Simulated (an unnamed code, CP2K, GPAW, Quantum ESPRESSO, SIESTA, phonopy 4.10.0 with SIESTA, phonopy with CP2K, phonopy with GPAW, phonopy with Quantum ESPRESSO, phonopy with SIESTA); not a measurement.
# H4C (I-43m): phonons from several programs, part 2 of 4

Wanted: supercells of H4C (I-43m) of one size, with several sources of forces.

Quantum ESPRESSO 7.5; DFT LDA, plane waves, GBRV ultrasoft pseudopotentials (first level; the others are named where they enter).

So far. Step 2 (A first look): A gap of 7.3 eV opens on this mesh, so the crystal is taken as an insulator; the start stands at 0.62 GPa. Step 5 (From forces to phonons, Quantum ESPRESSO LDA (own cell)): The lowest mode on the 2×2×2 mesh, acoustic ones at Γ apart, lies at 12 cm⁻¹. Between the solved points the interpolation dips to 35i cm⁻¹, which a larger supercell would have to confirm.

## Step 6: The level's own cell, SIESTA LDA TZP

A level has its own equilibrium cell, which is sought here; levels that aren't relaxed below take the first one's cell. Strictly confined atomic orbitals (TZP) keep the basis small; forces then carry an error of the basis and a ripple from the real-space grid.

This step: DFT LDA, numerical atomic orbitals (TZP), PseudoDojo norm-conserving pseudopotentials converted to PSML (SIESTA 5.4.2).

The input, relax.py:

```python
import os
import numpy as np
from ase.io import read, write
from ase.units import Rydberg
from ase.calculators.siesta import Siesta
from ase.calculators.siesta.parameters import Species
from ase.constraints import FixSymmetry
from ase.optimize import BFGS
from ase.filters import FrechetCellFilter

def calculator(label):
    return Siesta(label='siesta', directory=label, command='mpirun -n 4 siesta < PREFIX.fdf > PREFIX.out', xc='PW92', basis_set='TZP',
                  energy_shift=0.002 * Rydberg, mesh_cutoff=800 * Rydberg, spin='non-polarized', pseudo_path=os.path.abspath('pseudo'), symlink_pseudos=True,
                  species=[Species(symbol=e, basis_set='TZP', pseudopotential=e + '.psml') for e in ['H', 'C']],
                  fdf_arguments={'kgrid.MonkhorstPack': ['6 0 0 0.0', '0 6 0 0.0', '0 0 6 0.0'], 'SCF.DM.Tolerance': 1e-6, 'MaxSCFIterations': 200, 'SCF.MustConverge': True,
                                 'ElectronicTemperature': '0.01 eV', 'SCF.Mixer.Weight': 0.2, 'SCF.Mixer.History': 8, 'Diag.ParallelOverK': True,
                                 'Grid.CellSampling': ['0.5 0.5 0.0', '0.5 0.0 0.5', '0.0 0.5 0.5']})

atoms = read('POSCAR')
atoms.set_constraint(FixSymmetry(atoms, symprec=1e-3))
atoms.calc = calculator('relax')
opt = BFGS(FrechetCellFilter(atoms), trajectory='relax.traj')
if not opt.run(fmax=0.002, steps=80):
    raise RuntimeError('relaxation not converged')
print('cell', atoms.cell.cellpar().round(4), 'volume per atom', round(atoms.get_volume() / len(atoms), 4))
```

The input, POSCAR:

```
H  C 
 1.0000000000000000
     2.1244525000000007    2.1244524999999999    2.1244525000000012
    -2.1244525000000003    2.1244525000000012    2.1244524999999990
    -2.1244524999999990   -2.1244525000000012    2.1244525000000012
 H   C  
   4   1
Direct
 -0.0000000000000001 -0.0000000000000000  0.3001378000000001
  0.0000000000000000  0.6998622000000000 -0.0000000000000000
  0.6998622000000000  0.3001377999999998  0.6998622000000002
  0.3001378000000000 -0.0000000000000000 -0.0000000000000000
  0.0000000000000000 -0.0000000000000000 -0.0000000000000000
```

The run is started by

```console
$ python relax.py
```

What it wrote:

```text
[clock times left out]
Step          Energy          fmax
BFGS:    0     -226.866022        0.647443
BFGS:    1     -226.884511        0.333727
BFGS:    2     -226.891421        0.057090
BFGS:    3     -226.891617        0.062587
BFGS:    4     -226.892646        0.081350
BFGS:    5     -226.894780        0.142460
[...]
BFGS:    9     -226.925176        0.121954
BFGS:   10     -226.926369        0.006671
BFGS:   11     -226.926378        0.000012
cell [  3.4821   3.4821   3.4821  70.5288 109.4712  70.5288] volume per atom 6.5004
```

Hardware: 4 MPI ranks of AMD EPYC 9R45 (Zen 5), shared host.

Relaxation path:

```
step  energy less that of the first step (eV)  largest force (eV/Å)  volume (Å³)
   1                                   0.0000                0.6474        38.35
   2                                  -0.0185                0.3336        38.39
   3                                  -0.0254                0.0243        38.41
   4                                  -0.0256                0.0050        38.40
   5                                  -0.0266                0.0604        38.24
   6                                  -0.0288                0.1431        37.85
   7                                  -0.0343                0.2745        36.71
   8                                  -0.0434                0.4014        34.49
   9                                  -0.0511                0.3607        32.93
  10                                  -0.0592                0.1292        32.27
  11                                  -0.0603                0.0070        32.56
  12                                  -0.0604                0.0000        32.50
```

```
conventional cell, symmetrised  before  after   change
                         a (Å)   4.249  4.021   -5.4 %
                         b (Å)   4.249  4.021   -5.4 %
                         c (Å)   4.249  4.021   -5.4 %
              volume (Å³/atom)    7.67   6.50  -15.3 %
```

The atoms that moved most (Å, as changes of fractional coordinates times the final cell):

```
atom      dx      dy      dz  length
  H2   0.044  -0.044  -0.044   0.076
  H3  -0.044   0.044  -0.044   0.076
  H1  -0.044  -0.044   0.044   0.076
  H4   0.044   0.044   0.044   0.076
```

The relaxed structure:

```
CELL_PARAMETERS angstrom
2.01041 2.01041 2.01041
-2.01041 2.01041 2.01041
-2.01041 -2.01041 2.01041
ATOMIC_POSITIONS crystal
H 0.00000 0.00000 0.32187
H 0.00000 0.67813 0.00000
H 0.67813 0.32187 0.67813
H 0.32187 0.00000 0.00000
C 0.00000 0.00000 0.00000
```

Numbers from this step:

* volume per atom: 6.500 Å³

Its volume is 15.3 % below that of the first level, more than one functional should allow: the basis or the potentials of one of the two are at fault.

## Step 7: Displaced cells, SIESTA LDA TZP (own cell)

The input, forces.py:

```python
import os
import numpy as np
from ase.io import read, write
from ase.units import Rydberg
from ase.calculators.siesta import Siesta
from ase.calculators.siesta.parameters import Species
from glob import glob

def calculator(label):
    return Siesta(label='siesta', directory=label, command='mpirun -n 4 siesta < PREFIX.fdf > PREFIX.out', xc='PW92', basis_set='TZP',
                  energy_shift=0.002 * Rydberg, mesh_cutoff=800 * Rydberg, spin='non-polarized', pseudo_path=os.path.abspath('pseudo'), symlink_pseudos=True,
                  species=[Species(symbol=e, basis_set='TZP', pseudopotential=e + '.psml') for e in ['H', 'C']],
                  fdf_arguments={'kgrid.MonkhorstPack': ['3 0 0 0.0', '0 3 0 0.0', '0 0 3 0.0'], 'SCF.DM.Tolerance': 1e-6, 'MaxSCFIterations': 200, 'SCF.MustConverge': True,
                                 'ElectronicTemperature': '0.01 eV', 'SCF.Mixer.Weight': 0.2, 'SCF.Mixer.History': 8, 'Diag.ParallelOverK': True,
                                 'Grid.CellSampling': ['0.5 0.5 0.0', '0.5 0.0 0.5', '0.0 0.5 0.5']})

forces = []
for name in sorted(glob('POSCAR-*')):
    atoms = read(name, format='vasp')
    atoms.calc = calculator(name.replace('POSCAR', 'disp'))
    forces.append(atoms.get_forces())
    print(name, 'energy', round(atoms.get_potential_energy(), 6), 'eV  largest force', round(float(abs(forces[-1]).max()), 5), 'eV/A', flush=True)
np.save('forces.npy', np.array(forces))
```

The input, POSCAR:

```
H  C 
 1.0000000000000000
     2.0104073999999996    2.0104073999999987    2.0104074000000001
    -2.0104073999999996    2.0104073999999992    2.0104073999999996
    -2.0104073999999996   -2.0104073999999983    2.0104073999999992
 H   C  
   4   1
Direct
  0.0000000000000000 -0.0000000000000001  0.3218739000000000
  0.0000000000000000  0.6781261000000000 -0.0000000000000000
  0.6781261000000001  0.3218738999999998  0.6781261000000002
  0.3218739000000000  0.0000000000000000 -0.0000000000000000
  0.0000000000000000 -0.0000000000000000 -0.0000000000000000
```

The input, displace.py:

```python
import phonopy
from phonopy.interface.calculator import read_crystal_structure, write_supercells_with_displacements

cell, info = read_crystal_structure('POSCAR', interface_mode='vasp')
ph = phonopy.Phonopy(cell, supercell_matrix=[2, 2, 2], primitive_matrix='P')
ph.generate_displacements(distance=0.02)
write_supercells_with_displacements('vasp', ph.supercell, ph.supercells_with_displacements)
ph.save('phonopy_disp.yaml')
print(len(ph.supercells_with_displacements), 'displaced supercells of', len(ph.supercell), 'atoms')
```

The run is started by

```console
$ python displace.py
$ python forces.py
```

What it wrote:

```text
POSCAR-001 energy -1815.409676 eV  largest force 0.14807 eV/A
POSCAR-002 energy -1815.409647 eV  largest force 0.14974 eV/A
POSCAR-003 energy -1815.400946 eV  largest force 0.59126 eV/A
POSCAR-004 energy -1815.401578 eV  largest force 0.53651 eV/A
```

Worked out from the results:

* net force left over, by displaced cell: 3.00e-5, 8.00e-5, 2.00e-5, 4.00e-5 eV/Å

The largest force components lie between 0.15 and 0.59 eV/Å.

## Step 8: From forces to phonons, SIESTA LDA TZP (own cell)

The input, phonons.py:

```python
import numpy as np
import phonopy

ph = phonopy.load('phonopy_disp.yaml', produce_fc=False, is_nac=False)
f = np.load('forces.npy')
ph.forces = f - f.mean(axis=1, keepdims=True)
ph.produce_force_constants()
ph.symmetrize_force_constants()
ph.run_mesh([2, 2, 2], is_gamma_center=True)
for q, w, x in zip(ph.mesh.qpoints, ph.mesh.weights, ph.mesh.frequencies):
    print('q', np.round(q, 4), 'weight', w, 'THz', np.round(x, 3))
ph.run_mesh([15, 15, 15], is_gamma_center=True)
ph.run_thermal_properties(temperatures=[100, 300], cutoff_frequency=0.05)
for t, F, S, C in zip(*ph.thermal_properties.thermal_properties):
    print(f'T {t:.0f} K  F {F:.3f} kJ/mol  S {S:.3f} J/K/mol  Cv {C:.3f} J/K/mol')
```

The run is started by

```console
$ python phonons.py
```

What it wrote:

```text
q [0. 0. 0.] weight 1 THz [-0.     0.     0.    11.316 11.316 11.316 35.672 35.672 35.672 41.841
 41.841 86.019 91.125 91.125 91.125]
q [-0.5  0.   0. ] weight 6 THz [ 2.534  5.655  7.183  8.8    9.065 10.091 35.587 36.236 36.652 42.661
 43.812 86.362 91.156 91.406 91.418]
q [-0.5 -0.5 -0.5] weight 1 THz [ 7.409  7.409  7.409  8.315  8.315  8.315 35.708 35.708 35.708 45.949
 45.949 86.957 91.435 91.435 91.435]
T 100 K  F 119.184 kJ/mol  S 10.966 J/K/mol  Cv 21.095 J/K/mol
T 300 K  F 112.908 kJ/mol  S 49.499 J/K/mol  Cv 47.565 J/K/mol
```

Numbers from this step:

| Property | Result |
| --- | --- |
| share of modes beyond 3i cm⁻¹ on the dense interpolated mesh | 0 |
| mean frequency | 1332 cm⁻¹ |
| Debye temperature (second moment) | 3220 K |
| logarithmic mean frequency | 806.4 cm⁻¹ |
| lowest frequency on the path | 0 cm⁻¹ |
| highest optical zone-centre mode (no LO-TO term) | 3040 cm⁻¹ |
| lowest optical zone-centre mode | 377.5 cm⁻¹ |
| lowest mode on the q mesh (acoustic ones at the zone centre apart) | 84.51 cm⁻¹ |
| zero-point energy per atom | 247.8 meV |
| heat capacity at 300 K | 9.514 J/(mol atoms K) |
| vibrational entropy at 300 K | 9.903 J/(mol atoms K) |

No LO-TO term; unit eigenvectors of the mass-weighted matrix. Modes at Γ, with each element's share of the kinetic energy:

```
mode  frequency (cm⁻¹)  symmetry  H %  C %
   1               0.0        T2   25   75
   2               0.0        T2   25   75
   3               0.0        T2   25   75
   4             377.5        T1  100    0
   5             377.5        T1  100    0
   6             377.5        T1  100    0
   7            1189.9        T2   84   16
   8            1189.9        T2   84   16
   9            1189.9        T2   84   16
  10            1395.7         E  100    0
  11            1395.7         E  100    0
  12            2869.3        A1  100    0
  13            3039.6        T2   91    9
  14            3039.6        T2   91    9
  15            3039.6        T2   91    9
```

Frequencies (cm⁻¹) at each irreducible wavevector; negative means imaginary. Frequencies by wavevector:

```
 q (fractions)  star  mode 1  mode 2  mode 3  mode 4  mode 13  mode 14  mode 15
         0 0 0     1       0       0       0   377.5     3040     3040     3040
      -0.5 0 0     6   84.51   188.6   239.6   293.5     3041     3049     3049
-0.5 -0.5 -0.5     1   247.1   247.1   247.1   277.4     3050     3050     3050
```

Phonopy, no LO-TO term. The phonon branches at the labelled points (cm⁻¹):

```
    point  branch 1  branch 2  branch 3  branch 4  branch 12  branch 13  branch 14  branch 15
        Γ         0         0         0       378       2869       3040       3040       3040
  halfway       168       168       204       306       2881       3044       3044       3050
        H       247       247       247       277       2901       3050       3050       3050
  halfway       189       215       241       281       2889       3046       3050       3050
        N        84       189       240       294       2881       3041       3049       3049
  halfway        66       125       182       336       2874       3040       3042       3047
        Γ         0         0         0       378       2869       3040       3040       3040
  halfway       112       112       208       326       2877       3041       3041       3049
        P       183       183       183       241       2887       3045       3045       3045
  halfway       165       225       225       248       2887       3047       3048       3048
        H       247       247       247       277       2901       3050       3050       3050
jump to P       183       183       183       241       2887       3045       3045       3045
  halfway       122       186       224       263       2884       3042       3047       3048
        N        84       189       240       294       2881       3041       3049       3049
```

The phonon density of states has structure finer than the step of the table below, so its rows give means over 100 cm⁻¹, whole bins alone (the curve runs from -10 to 3153 cm⁻¹). Peaks (cm⁻¹: height): C 208.8: 0.0154, 1203.3: 0.00702, 3053.1: 0.00464; H 308.2: 0.0290, 1203.3: 0.0404, 1442.0: 0.0232, 2874.1: 0.0162, 3053.1: 0.0452.

Phonopy on the run's constants, 19x19x19 mesh, Gaussian sigma 22.6 cm-1. Phonon density of states against wavenumber; means over each step; values in 1/cm⁻¹/cell:

```
wavenumber (cm⁻¹)        C        H
              100  0.00721  0.00237
              200   0.0132  0.00641
              300  0.00191   0.0228
              400   1.8e-5  0.00554
              500        0   2.6e-6
              600        0        0
              700        0        0
              800        0        0
              900        0        0
             1000        0        0
             1100   1.3e-4   7.3e-4
             1200  0.00411   0.0236
             1300   2.1e-4  0.00126
             1400   9.4e-6   0.0108
             1500   1.3e-5  0.00900
             1600        0   1.0e-4
             1700        0        0
             1800        0        0
             1900        0        0
             2000        0        0
             2100        0        0
             2200        0        0
             2300        0        0
             2400        0        0
             2500        0        0
             2600        0        0
             2700        0        0
             2800        0  0.00109
             2900        0  0.00887
             3000  0.00159   0.0155
             3100  0.00121   0.0118
```

Harmonic thermodynamic functions per atom, summed by phonopy over a mesh off the zone centre; melting is ignored. Thermodynamic functions:

```
T (K)  F_vib (meV/atom)  S (J/mol-atom/K)  C_V (J/mol-atom/K)
    0             247.8                 0                   0
   50             247.7             0.442               1.189
  100             247.1             2.194               4.221
  200             242.6             6.409               7.756
  300               234             9.903               9.514
  400             222.2             12.86               11.09
  500             207.5             15.49               12.55
  600             190.2              17.9               13.86
  700             170.5             20.12               15.02
  800             148.5              22.2               16.06
  900             124.5             24.14               16.99
 1000              98.5             25.98               17.82
```

The top of the spectrum, reached at another wavevector, goes from 3085 cm⁻¹ in the first level to 3051 cm⁻¹, in a cell 15.3 % smaller.

## Step 9: Side by side: Quantum ESPRESSO LDA GBRV ultrasoft 45 (own cell) and SIESTA LDA TZP (own cell)

Modes are matched by rank at each shared wavevector, so modes of unlike symmetry can be paired where their order differs.

Worked out from the results:

```yaml
root_mean_square_difference: 82 cm⁻¹
largest_difference: 167.0 cm⁻¹
root_mean_square_difference_on_the_path: 77.6 cm⁻¹
largest_difference_on_the_path: 166.7 cm⁻¹
```

The 12 of 42 modes that differ most. Frequencies side by side:

```
q (reciprocal lattice)  mode  Quantum ESPRESSO LDA GBRV ultrasoft 45 (own cell) (cm⁻¹)  SIESTA LDA TZP (own cell) (cm⁻¹)
                 0 0 0     4                                                     210.5                             377.5
                 0 0 0     5                                                     210.5                             377.5
                 0 0 0     6                                                     210.5                             377.5
              -0.5 0 0     4                                                     165.8                             293.5
              -0.5 0 0     5                                                       170                             302.4
              -0.5 0 0     6                                                     193.6                             336.6
        -0.5 -0.5 -0.5     1                                                     108.2                             247.1
        -0.5 -0.5 -0.5     2                                                     108.2                             247.1
        -0.5 -0.5 -0.5     3                                                     108.2                             247.1
        -0.5 -0.5 -0.5     4                                                     172.3                             277.4
        -0.5 -0.5 -0.5     5                                                     172.3                             277.4
        -0.5 -0.5 -0.5     6                                                     172.3                             277.4
```

Lines: Quantum ESPRESSO LDA GBRV ultrasoft 45 (own cell). Phonon branches along the path, in cm⁻¹:

```
  point  branch 1  branch 2  branch 3  branch 4  branch 12  branch 13  branch 14  branch 15
      Γ         0         0         0       210       2928       3081       3081       3081
halfway        98        98       143       158       2941       3082       3082       3084
      H       108       108       108       172       2956       3084       3084       3084
halfway       122       123       131       145       2949       3083       3084       3084
      N        12       126       143       166       2942       3080       3084       3084
halfway       -33        78       124       187       2935       3081       3082       3084
      Γ         0         0         0       210       2928       3081       3081       3081
halfway        61        61       142       166       2937       3081       3081       3084
      P        63        63        63       119       2946       3082       3082       3082
halfway        67       104       148       148       2947       3083       3084       3084
      H       108       108       108       172       2956       3084       3084       3084
      P        63        63        63       119       2946       3082       3082       3082
halfway        65       103       123       125       2944       3081       3083       3084
      N        12       126       143       166       2942       3080       3084       3084
```

The same for SIESTA LDA TZP (own cell):

```
point  branch 1  branch 2  branch 3  branch 4  branch 12  branch 13  branch 14  branch 15
    Γ         0         0         0       378       2869       3040       3040       3040
    H       247       247       247       277       2901       3050       3050       3050
    N        84       189       240       294       2881       3041       3049       3049
    Γ         0         0         0       378       2869       3040       3040       3040
    P       183       183       183       241       2887       3045       3045       3045
    H       247       247       247       277       2901       3050       3050       3050
    P       183       183       183       241       2887       3045       3045       3045
    N        84       189       240       294       2881       3041       3049       3049
```

Differences on the mesh leave out the acoustic modes at Γ and count each listed wavevector once.

The largest difference on the solved modes is 167.0 cm⁻¹, 5.4 % of the first level's highest frequency, between 210 and 377 cm⁻¹ as paired by rank.

[end of part 2 of 4]

[Host names and launcher messages were left out of these logs when they were recorded.]

[Logs are printed without paths, hosts, clocks, repeated set-up lines and the standing remarks that a program may print on its own settings, such as how far it seeks lower states.]

[Hosts, paths, dates, database ids (printed as entryN), source tags and the programs' standing remarks are cut or masked in the printed files.]
